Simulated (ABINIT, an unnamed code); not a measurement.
# BP (F-43m): response to strain, field and displacements, part 4 of 4

Aim: elastic and dielectric response of BP (F-43m).

ABINIT 10.8.3; DFT LDA, scalar-relativistic, plane waves, PseudoDojo norm-conserving pseudopotentials.

So far, mean static dielectric tensor (ions relaxed, fixed cell): step 7 (modes with the sum rule) 9.30.

### 9. Finite strains in the unnamed code

Finite strains of the cell give the same constants by another road.

This step: DFT LDA, scalar-relativistic, plane waves, PseudoDojo norm-conserving pseudopotentials (unnamed code).

Contents of input.yaml:

```yaml
crystal:
  lattice:
    - [-2.2436119071, 0.0, 2.2436119071]
    - [0.0, 2.2436119071, 2.2436119071]
    - [-2.2436119071, 2.2436119071, 0.0]
  atoms:
    - { symbol: B, position: [0.0, 0.0, 0.0] }
    - { symbol: P, position: [0.25, 0.25, 0.25] }
kpoints:
  mp_grid: { grid: [12, 12, 12] }
hamiltonian:
  xc: lda
  pseudopotentials: { kind: nc, accuracy: standard }
scf:
  occupations: { method: fixed }
output:
  forces: true
  stress: true
  eigenvalues: true
basis:
  ecutwfc: 1142.878
elastic:
  mode: relaxed_ion
```

The run is started by

```console
$ dft run input.yaml --threads 4 --pin off --max-ram 8192MiB --backend cpu --events-out ev --progress --plain --runs-dir out
```

What it wrote:

```text
Engine: dft, aarch64-unknown-linux-gnu
Pseudopotentials: kind: nc
Pseudopotential: B, nc, valence charge 3, recommended cutoff 1034.032677 eV (normal), B.nc.paw (PseudoDojo's, or run here from an input of PseudoDojo's; its table is named by hamiltonian.pseudopotentials.accuracy)
Pseudopotential: P, nc, valence charge 5, recommended cutoff 653.07327 eV (normal), P.nc.paw (PseudoDojo's, or run here from an input of PseudoDojo's; its table is named by hamiltonian.pseudopotentials.accuracy)
Functional definition: SPW92
  exchange = slater_x
  correlation = pw_c
Crystal: 2 atoms, lattice volume = 22.588 Å³
Basis set: ecut = 1142.878 eV, 1989 PW (Γ)
Bands: 8, of which v1, the nominal top of the filled ones, is band 4 counted from 1 (3 counted from 0)
Symmetry: 24 space group operations
Space group: F-43m (ITA 216), of the structure as read, at distance tolerance 2.8e-5 Å
k-points: 72 of 1728 (time reversal used)
Non-local potential: B, projectors of the file, l = 0: 2, l = 1: 2
Non-local potential: P, projectors of the file, l = 0: 2, l = 1: 2, l = 2: 2
Initial density: superposition of atomic densities (chi_scale 0.1, normalization cell, long waves kept (reshape's long-wave potential 0.00 eV rms))
Initial wavefunctions: pseudopotential atomic-orbital guess
Functional: x = slater, c = lda
SCF iter   1: F=—  HF=-271.537124 eV  |F-HF|=—  |Δ(HF+E_count)|=         —  Δρ=1.00e-1  dr2=2.55e0  ethr=3.10e-3  ⟨swp⟩=4.2  Hψ=4189  notcnv=0  defer=120
preconditioner: auto → none  [insulator: Δε(μ)=2.045 eV  Ē_g=13.158 eV  n_scr=0 (ndim 8)  ℏωp=22.1 eV  f_vac=0.000  ε∞_Penn≈3.8]
SCF iter   2: F=—  HF=-270.696437 eV  |F-HF|=—  |Δ(HF+E_count)|=   8.41e-1  Δρ=3.09e-2  dr2=1.61e-1  ethr=3.10e-3  ⟨swp⟩=3.1  Hψ=1741  notcnv=0  defer=119
SCF iter   3: F=—  HF=-270.650264 eV  |F-HF|=—  |Δ(HF+E_count)|=   4.62e-2  Δρ=1.19e-2  dr2=1.92e-2  ethr=2.01e-3  ⟨swp⟩=3.0  Hψ=1013  notcnv=0  defer=133
SCF iter   4: F=—  HF=-270.645453 eV  |F-HF|=—  |Δ(HF+E_count)|=   4.81e-3  Δρ=1.53e-3  dr2=2.34e-4  ethr=2.40e-4  ⟨swp⟩=3.1  Hψ=958  notcnv=0  defer=135
SCF iter   5: F=—  HF=-270.645432 eV  |F-HF|=—  |Δ(HF+E_count)|=   2.02e-5  Δρ=7.78e-5  dr2=8.36e-7  ethr=2.93e-6  ⟨swp⟩=1.8  Hψ=682  notcnv=0  defer=135
SCF iter   6: F=—  HF=-270.645433 eV  |F-HF|=—  |Δ(HF+E_count)|=   6.71e-7  Δρ=9.95e-6  dr2=9.68e-9  ethr=1.04e-8  ⟨swp⟩=2.6  Hψ=842  notcnv=0  defer=79
SCF iter   7: F=—  HF=-270.645433 eV  |F-HF|=—  |Δ(HF+E_count)|=  6.67e-10  Δρ=9.27e-7  dr2=2.48e-10  ethr=1.21e-10  ⟨swp⟩=2.5  Hψ=864  notcnv=0  defer=79
SCF iter   8: F=—  HF=-270.645433 eV  |F-HF|=—  |Δ(HF+E_count)|=  1.09e-10  Δρ=9.77e-8  dr2=2.25e-12  ethr=3.10e-12  ⟨swp⟩=2.3  Hψ=862  notcnv=0  defer=79
SCF iter   9: F=-270.645433 eV  HF=-270.645433 eV  |F-HF|=5.68e-14  |Δ(HF+E_count)|=  1.08e-12  Δρ=1.16e-8  dr2=2.97e-14  ethr=1.00e-12  ⟨swp⟩=7.4  Hψ=3981  notcnv=0
SCF 1 converged in 9 iterations: F = -270.645433 eV  dr2 = 2.97e-14
Crystal: 2 atoms, lattice volume = 22.497 Å³
Basis set: ecut = 1142.878 eV, 1981 PW (Γ)
Symmetry: 8 space group operations
k-points: 163 of 1728 (time reversal used)
Initial density: handed on by an earlier stage of this run
Initial wavefunctions: those handed on with the density
iter 1 solved again at ethr=2.37e-6 eV; its pass at ethr=3.10e-3 eV (dr2=1.90e-4 eV) is discarded
SCF iter   1: F=—  HF=-270.645096 eV  |F-HF|=—  |Δ(HF+E_count)|=         —  Δρ=8.26e-4  dr2=1.91e-4  ethr=2.37e-6  ⟨swp⟩=3.0  Hψ=10032  notcnv=0  defer=323
preconditioner: auto → none  [insulator: Δε(μ)=1.098 eV  Ē_g=12.998 eV  n_scr=0 (ndim 8)  ℏωp=22.1 eV  f_vac=0.000  ε∞_Penn≈3.9]
SCF iter   2: F=—  HF=-270.645034 eV  |F-HF|=—  |Δ(HF+E_count)|=   6.25e-5  Δρ=2.05e-4  dr2=8.94e-6  ethr=2.37e-6  ⟨swp⟩=2.2  Hψ=1929  notcnv=0  defer=265
SCF iter   3: F=—  HF=-270.645031 eV  |F-HF|=—  |Δ(HF+E_count)|=   2.74e-6  Δρ=7.71e-5  dr2=1.00e-6  ethr=1.12e-7  ⟨swp⟩=2.1  Hψ=1968  notcnv=0  defer=40
SCF iter   4: F=—  HF=-270.645031 eV  |F-HF|=—  |Δ(HF+E_count)|=   3.92e-7  Δρ=1.36e-5  dr2=1.65e-8  ethr=1.25e-8  ⟨swp⟩=2.0  Hψ=1956  notcnv=0
SCF iter   5: F=—  HF=-270.645031 eV  |F-HF|=—  |Δ(HF+E_count)|=   5.13e-9  Δρ=4.67e-7  dr2=4.82e-11  ethr=2.06e-10  ⟨swp⟩=1.0  Hψ=1304  notcnv=0
SCF iter   6: F=—  HF=-270.645031 eV  |F-HF|=—  |Δ(HF+E_count)|=  1.63e-11  Δρ=8.63e-8  dr2=9.20e-13  ethr=6.03e-13 (applied; sched 1.00e-12)  ⟨swp⟩=2.1  Hψ=1966  notcnv=0
SCF iter   7: F=-270.645031 eV  HF=-270.645031 eV  |F-HF|=5.68e-14  |Δ(HF+E_count)|=  1.14e-13  Δρ=9.64e-9  dr2=2.41e-14  ethr=1.00e-12  ⟨swp⟩=5.2  Hψ=4445  notcnv=0
SCF 2 converged in 7 iterations: F = -270.645031 eV  dr2 = 2.41e-14
Crystal: 2 atoms, lattice volume = 22.678 Å³
iter 1 solved again at ethr=9.34e-11 eV; its pass at ethr=3.10e-3 eV (dr2=7.47e-9 eV) is discarded
SCF iter   1: F=—  HF=-270.645027 eV  |F-HF|=—  |Δ(HF+E_count)|=         —  Δρ=6.11e-6  dr2=8.25e-9  ethr=9.34e-11  ⟨swp⟩=2.1  Hψ=9810  notcnv=0  defer=173
preconditioner: auto → none  [insulator: Δε(μ)=1.132 eV  Ē_g=12.935 eV  n_scr=0 (ndim 8)  ℏωp=22.1 eV  f_vac=0.000  ε∞_Penn≈3.9]
SCF iter   2: F=—  HF=-270.645027 eV  |F-HF|=—  |Δ(HF+E_count)|=   2.19e-9  Δρ=2.31e-6  dr2=8.18e-10  ethr=9.34e-11  ⟨swp⟩=2.0  Hψ=1924  notcnv=0  defer=173
SCF iter   3: F=—  HF=-270.645027 eV  |F-HF|=—  |Δ(HF+E_count)|=  8.79e-11  Δρ=7.46e-7  dr2=7.18e-11  ethr=1.02e-11  ⟨swp⟩=2.0  Hψ=1941  notcnv=0  defer=173
SCF iter   4: F=—  HF=-270.645027 eV  |F-HF|=—  |Δ(HF+E_count)|=  4.77e-12  Δρ=1.89e-7  dr2=2.79e-12  ethr=8.98e-13 (applied; sched 1.00e-12)  ⟨swp⟩=2.0  Hψ=1852  notcnv=0  defer=173
SCF iter   5: F=-270.645027 eV  HF=-270.645027 eV  |F-HF|=1.14e-13  |Δ(HF+E_count)|=  1.02e-12  Δρ=2.53e-9  dr2=9.33e-16  ethr=1.00e-12  ⟨swp⟩=4.0  Hψ=5080  notcnv=0
SCF 3 converged in 5 iterations: F = -270.645027 eV  dr2 = 9.33e-16
Crystal: 2 atoms, lattice volume = 22.633 Å³
SCF iter   1: F=—  HF=-270.645331 eV  |F-HF|=—  |Δ(HF+E_count)|=         —  Δρ=1.26e-7  dr2=1.26e-13  ethr=1.00e-12  ⟨swp⟩=7.3  Hψ=10056  notcnv=0  defer=269
preconditioner: auto → none  [insulator: Δε(μ)=1.145 eV  Ē_g=12.952 eV  n_scr=0 (ndim 8)  ℏωp=22.1 eV  f_vac=0.000  ε∞_Penn≈3.9]
SCF iter   2: F=-270.645331 eV  HF=-270.645331 eV  |F-HF|=4.55e-13  |Δ(HF+E_count)|=  1.36e-12  Δρ=6.31e-8  dr2=2.92e-14  ethr=1.00e-12  ⟨swp⟩=3.0  Hψ=6450  notcnv=0
SCF 4 converged in 2 iterations: F = -270.645331 eV  dr2 = 2.92e-14
Crystal: 2 atoms, lattice volume = 22.543 Å³
SCF iter   1: F=—  HF=-270.645334 eV  |F-HF|=—  |Δ(HF+E_count)|=         —  Δρ=1.19e-7  dr2=1.55e-13  ethr=1.00e-12  ⟨swp⟩=8.5  Hψ=10199  notcnv=0  defer=185
[...]
SCF iter   5: F=—  HF=-270.645213 eV  |F-HF|=—  |Δ(HF+E_count)|=  1.39e-11  Δρ=1.06e-7  dr2=2.26e-12  ethr=4.86e-13 (applied; sched 1.00e-12)  ⟨swp⟩=2.5  Hψ=3368  notcnv=0  defer=7
SCF iter   6: F=-270.645213 eV  HF=-270.645213 eV  |F-HF|=1.14e-13  |Δ(HF+E_count)|=  6.82e-13  Δρ=2.48e-8  dr2=7.07e-14  ethr=1.00e-12  ⟨swp⟩=3.8  Hψ=9362  notcnv=0
SCF 8 converged in 6 iterations: F = -270.645213 eV  dr2 = 7.07e-14
relax step   3: F+E_penalty+E_count = -270.64521256 eV  Δ(F+E_penalty+E_count) = -7.142e-6 eV  max|allowed force component| = 2.363e-8 eV/Å  Δτ_max = 0.0004 Å  (6 SCF iters, accepted)
[...]
relax step   1: F+E_penalty+E_count = -270.64537131 eV  Δ(F+E_penalty+E_count) = +0.000e0 eV  max|allowed force component| = 1.628e-2 eV/Å  Δτ_max = 0.0000 Å  (7 SCF iters, accepted)
[...]
relax step   2: F+E_penalty+E_count = -270.64537798 eV  Δ(F+E_penalty+E_count) = -6.667e-6 eV  max|allowed force component| = 4.292e-7 eV/Å  Δτ_max = 0.0004 Å  (6 SCF iters, accepted)
[...]
relax step   1: F+E_penalty+E_count = -270.64537131 eV  Δ(F+E_penalty+E_count) = +0.000e0 eV  max|allowed force component| = 1.628e-2 eV/Å  Δτ_max = 0.0000 Å  (7 SCF iters, accepted)
[...]
relax step   2: F+E_penalty+E_count = -270.64537798 eV  Δ(F+E_penalty+E_count) = -6.667e-6 eV  max|allowed force component| = 6.407e-12 eV/Å  Δτ_max = 0.0004 Å  (6 SCF iters, accepted)
[...]
relax step   1: F+E_penalty+E_count = -270.64518589 eV  Δ(F+E_penalty+E_count) = +0.000e0 eV  max|allowed force component| = 3.255e-2 eV/Å  Δτ_max = 0.0000 Å  (8 SCF iters, accepted)
iter 1 solved again at ethr=4.56e-8 eV; its pass at ethr=3.10e-3 eV (dr2=3.65e-6 eV) is discarded
SCF iter   1: F=—  HF=-270.645214 eV  |F-HF|=—  |Δ(HF+E_count)|=         —  Δρ=1.64e-4  dr2=4.15e-6  ethr=4.56e-8  ⟨swp⟩=2.8  Hψ=17267  notcnv=0  defer=537
SCF iter   2: F=—  HF=-270.645213 eV  |F-HF|=—  |Δ(HF+E_count)|=   1.33e-6  Δρ=6.27e-5  dr2=4.48e-7  ethr=4.56e-8  ⟨swp⟩=2.0  Hψ=3107  notcnv=0
SCF iter   3: F=—  HF=-270.645213 eV  |F-HF|=—  |Δ(HF+E_count)|=   4.76e-7  Δρ=9.97e-6  dr2=8.59e-9  ethr=5.60e-9  ⟨swp⟩=2.0  Hψ=3164  notcnv=0
SCF iter   4: F=—  HF=-270.645213 eV  |F-HF|=—  |Δ(HF+E_count)|=  4.95e-11  Δρ=4.02e-7  dr2=2.05e-11  ethr=1.07e-10  ⟨swp⟩=1.1  Hψ=2341  notcnv=0
SCF iter   5: F=—  HF=-270.645213 eV  |F-HF|=—  |Δ(HF+E_count)|=  4.43e-12  Δρ=1.66e-7  dr2=6.85e-12  ethr=2.57e-13 (applied; sched 1.00e-12)  ⟨swp⟩=2.1  Hψ=3445  notcnv=0
SCF iter   6: F=-270.645213 eV  HF=-270.645213 eV  |F-HF|=0.00e0  |Δ(HF+E_count)|=  2.05e-12  Δρ=3.68e-8  dr2=9.04e-14  ethr=1.00e-12  ⟨swp⟩=4.0  Hψ=9596  notcnv=0
SCF 17 converged in 6 iterations: F = -270.645213 eV  dr2 = 9.04e-14
relax step   2: F+E_penalty+E_count = -270.64521256 eV  Δ(F+E_penalty+E_count) = -2.667e-5 eV  max|allowed force component| = 6.047e-7 eV/Å  Δτ_max = 0.0008 Å  (6 SCF iters, accepted)
iter 1 solved again at ethr=1.00e-12 eV; its pass at ethr=3.10e-3 eV (dr2=8.72e-14 eV) is discarded
SCF iter   1: F=—  HF=-270.645213 eV  |F-HF|=—  |Δ(HF+E_count)|=         —  Δρ=3.68e-8  dr2=9.02e-14  ethr=1.00e-12  ⟨swp⟩=2.3  Hψ=16612  notcnv=0
SCF iter   2: F=-270.645213 eV  HF=-270.645213 eV  |F-HF|=1.14e-13  |Δ(HF+E_count)|=  5.68e-14  Δρ=1.79e-8  dr2=1.84e-14  ethr=1.00e-12  ⟨swp⟩=4.7  Hψ=7064  notcnv=0
SCF 18 converged in 2 iterations: F = -270.645213 eV  dr2 = 1.84e-14
SCF converged after 9 iterations
Free energy (F): -270.645433 eV
Harris-Foulkes:  -270.645433 eV  (|F-HF|=5.68e-14)
Internal energy: -270.645433 eV  (E = F + TS)
E sigma→0 (E₀):  -270.645433 eV
Fermi energy:    9.482151 eV
--- Per-component energies (eV) ---
  E_band       = 23.123694
  E_kinetic    = 128.758897
  E_local      = -65.616061  (includes V_loc(G=0)·N_el)
  E_nonlocal   = 29.222973
  E_hartree    = 16.685973
  E_xc         = -90.975154
  E_vxc        = -102.614061  (∫ρ·V_xc dr)
  E_ewald      = -288.722061
  E_smearing   = -0.000000  (= −TS)
  E_closure    = 0.000000  (closes the sum)
  Σ components = -270.645433   (vs F -270.645433, Δ=0.00e0)
--- Forces (eV/Å), atoms counted from 1 ---
  atom   1  B     -0.00000000    -0.00000000     0.00000000
  atom   2  P      0.00000000     0.00000000     0.00000000
  max |Σ_I F_I| component: 1.20e-16 eV/Å
--- Stress (GPa, compression-positive) ---
       -0.005368       0.000000       0.000000
       -0.000000      -0.005368       0.000000
        0.000000       0.000000      -0.005368
  P = ⅓ Tr σ = -0.0054 GPa (-0.054 kbar)
--- Band table (eV; the first three rows and the last of 72) ---
  k-point 0: bands = ["-6.2157", "9.4822", "9.4822", "9.4822", "12.9241", "12.9241", "12.9241", "17.3413"]
  k-point 1: bands = ["-6.0871", "8.5138", "9.2636", "9.2636", "13.2257", "13.2257", "13.2875", "17.6798"]
  k-point 2: bands = ["-5.7044", "6.6104", "8.8035", "8.8035", "13.5972", "13.8428", "13.8428", "18.4932"]
  k-point 71: bands = ["-0.9036", "1.4092", "3.6060", "3.8018", "14.7272", "16.2321", "16.8518", "17.1312"]
--- Elastic constants: 2 strain directions × 4 members + reference (group order 24) ---
  dense FFT box of the reference and of every strained cell: 36×36×36
  strains applied: 11, 23; error gains: componentwise 1.00 (the most a stress slope's error grows in a printed constant), spectral 1.73 (1 for all six strains in a standard setting)
  C = ∂σ_k/∂η_j (tension-positive GPa; Voigt order 11 22 33 23 13 12):
       358.466     82.847     82.847     -0.000      0.000     -0.000
        82.847    358.466     82.847     -0.000      0.000      0.000
        82.847     82.847    358.466     -0.000      0.000      0.000
         0.000     -0.000     -0.000    195.502     -0.000      0.000
         0.000      0.000      0.000     -0.000    195.502     -0.000
        -0.000      0.000     -0.000     -0.000     -0.000    195.502
  reference stress σ⁰ (GPa):      0.005      0.005      0.005     -0.000     -0.000      0.000
  C* (energy form; C + prestress term) asymmetry max|C*_kj − C*_jk| = 1.421e-14 GPa — a small one proves nothing (zero by symmetry where the batch's group is 432, −43m or m−3m); a large one is finite-difference/SCF noise where every solve meets its electron count
  moduli (Voigt/Reuss/Hill, GPa): K = 174.72/174.72/174.72   G = 172.43/167.46/169.94   E = 385.00   ν = 0.133
  mechanically stable: yes (min eigenvalue of sym C = 195.50 GPa)
  strain η (Voigt 11):  stress-route row diagonal C_11 = 358.47 GPa, energy-path curvature d²(F+E_count+ΔE)/dδ²/Ω₀ = 358.47 GPa
    cells at ±δ against ±2δ: C31 82.85 and 82.86 GPa, apart by 0.00 % of the column's largest entry
         δ    σ_11 (GPa)             F (eV)   n_scf  n_hpsi   n_pw
    -4.000e-3      -1.4346        -270.6450309       7   24990   1992   relax 0 steps, max|allowed force component| 1.39e-17 eV/Å
    -2.000e-3      -0.7131        -270.6453335       2   18093   1996   relax 0 steps, max|allowed force component| 2.08e-17 eV/Å
     2.000e-3       0.7208        -270.6453306       2   17899   2012   relax 0 steps, max|allowed force component| 3.47e-17 eV/Å
     4.000e-3       1.4332        -270.6450270       5   21995   2028   relax 0 steps, max|allowed force component| 2.08e-17 eV/Å
  strain η (Voigt 23):  stress-route row diagonal C_44 = 195.50 GPa, energy-path curvature d²(F+E_count+ΔE)/dδ²/Ω₀ = 195.50 GPa
    cells at ±δ against ±2δ: C44 195.50 and 195.51 GPa, apart by 0.00 % of the column's largest entry
         δ    σ_23 (GPa)             F (eV)   n_scf  n_hpsi   n_pw
    -4.000e-3      -0.7820        -270.6452126       2   26056   2000   relax 3 steps, max|allowed force component| 2.36e-8 eV/Å
    -2.000e-3      -0.3910        -270.6453780       2   26092   2002   relax 2 steps, max|allowed force component| 4.29e-7 eV/Å
     2.000e-3       0.3910        -270.6453780       2   26188   2002   relax 2 steps, max|allowed force component| 6.41e-12 eV/Å
     4.000e-3       0.7820        -270.6452126       2   26066   2000   relax 2 steps, max|allowed force component| 6.05e-7 eV/Å
```

The job ended after 50 s (4 threads of Arm Neoverse V2, shared host; peak memory 0.56 GiB; 3.1 min of CPU time).

This step gave:

```yaml
pressure: -0.005368 GPa
gap_on_the_k_mesh: 1.157 eV
```

The Voigt bulk modulus by finite strains is 174.7 GPa.

### 10. The two compared

The two runs side by side. Further quantities:

| quantity | ABINIT | unnamed code |
| --- | --- | --- |
| C11 (GPa) | 358.5 | 358.5 |
| C12 (GPa) | 82.85 | 82.85 |
| C13 (GPa) | 82.85 | 82.85 |
| C22 (GPa) | 358.5 | 358.5 |
| C23 (GPa) | 82.85 | 82.85 |
| C33 (GPa) | 358.5 | 358.5 |
| C44 (GPa) | 195.5 | 195.5 |
| C55 (GPa) | 195.5 | 195.5 |
| C66 (GPa) | 195.5 | 195.5 |

### 11. Results

| Property | Result |
| --- | --- |
| space group after relaxation | F-43m |
| volume per atom | 11.3 Å³ |
| highest optical zone-centre mode (no LO-TO term) | 821.1 cm⁻¹ |
| highest mode moved by the LO-TO term | 828.5 cm⁻¹ |
| mean high-frequency dielectric constant | 9.14 |
| largest Born charge in size (third of the trace) | 0.643 e |
| mean static dielectric constant | 9.30 |
| C11, C33, C44, C12 (relaxed ions) | 358.5, 358.5, 195.5, 82.85 GPa |
| imaginary optical modes at the zone centre (no q mesh in this session) | none |

In words: BP (F-43m) has a bulk modulus of 174.7 GPa (Voigt mean, relaxed ions). Its largest piezoelectric constant is 0.11 C/m² in size. At the LDA level the optical modes of BP (F-43m) at the zone centre (no LO-TO term) lie at 821 cm⁻¹. Along the directions run, the highest mode that the macroscopic field moves lies at 829 cm⁻¹. Lattice motion raises the mean dielectric constant from 9.135 to 9.302. Letting the ions relax under strain lowers the stiffness by up to 24 GPa. Strain response and finite strains agree within 0.0 % of the largest constant. The Lyddane-Sachs-Teller relation holds: (ωLO/ωTO)² is 1.02 and ε₀/ε∞ is 1.02. These are harmonic frequencies at zero temperature: anharmonic shifts and linewidths and thermal expansion are left out.

Computed beside measured:

```
                                      quantity  measured  LDA PseudoDojo norm-conserving, ABINIT
                        lattice constant a (Å)    4.5383                          4.487 (-1.1 %)
Raman mode, TO at Gamma (T2), ambient … (cm⁻¹)       794                            821 (+3.4 %)
```

Measured values from arxiv:1906.04101 (2019) and arxiv:1505.05714 (2015).

**Verdict.** The lattice constant a is off by -1.1 %: fair agreement. The Raman mode is off by +3.4 %: fair agreement. The grades are ours: good and fair within 0.7 and 1.5 % for the lattice constant a and 3 and 7 % for the Raman mode. Zero-point motion and thermal expansion (measured at up to 300 K) are not in the computed lattice constants and Raman mode.

[Host names and launcher messages were left out of these logs when they were recorded.]

[Logs are printed without paths, hosts, clocks, repeated set-up lines and the standing remarks that a program may print on its own settings, such as how far it seeks lower states.]

[Hosts, paths, dates, database ids (printed as entryN), source tags and the programs' standing remarks are cut or masked in the printed files.]
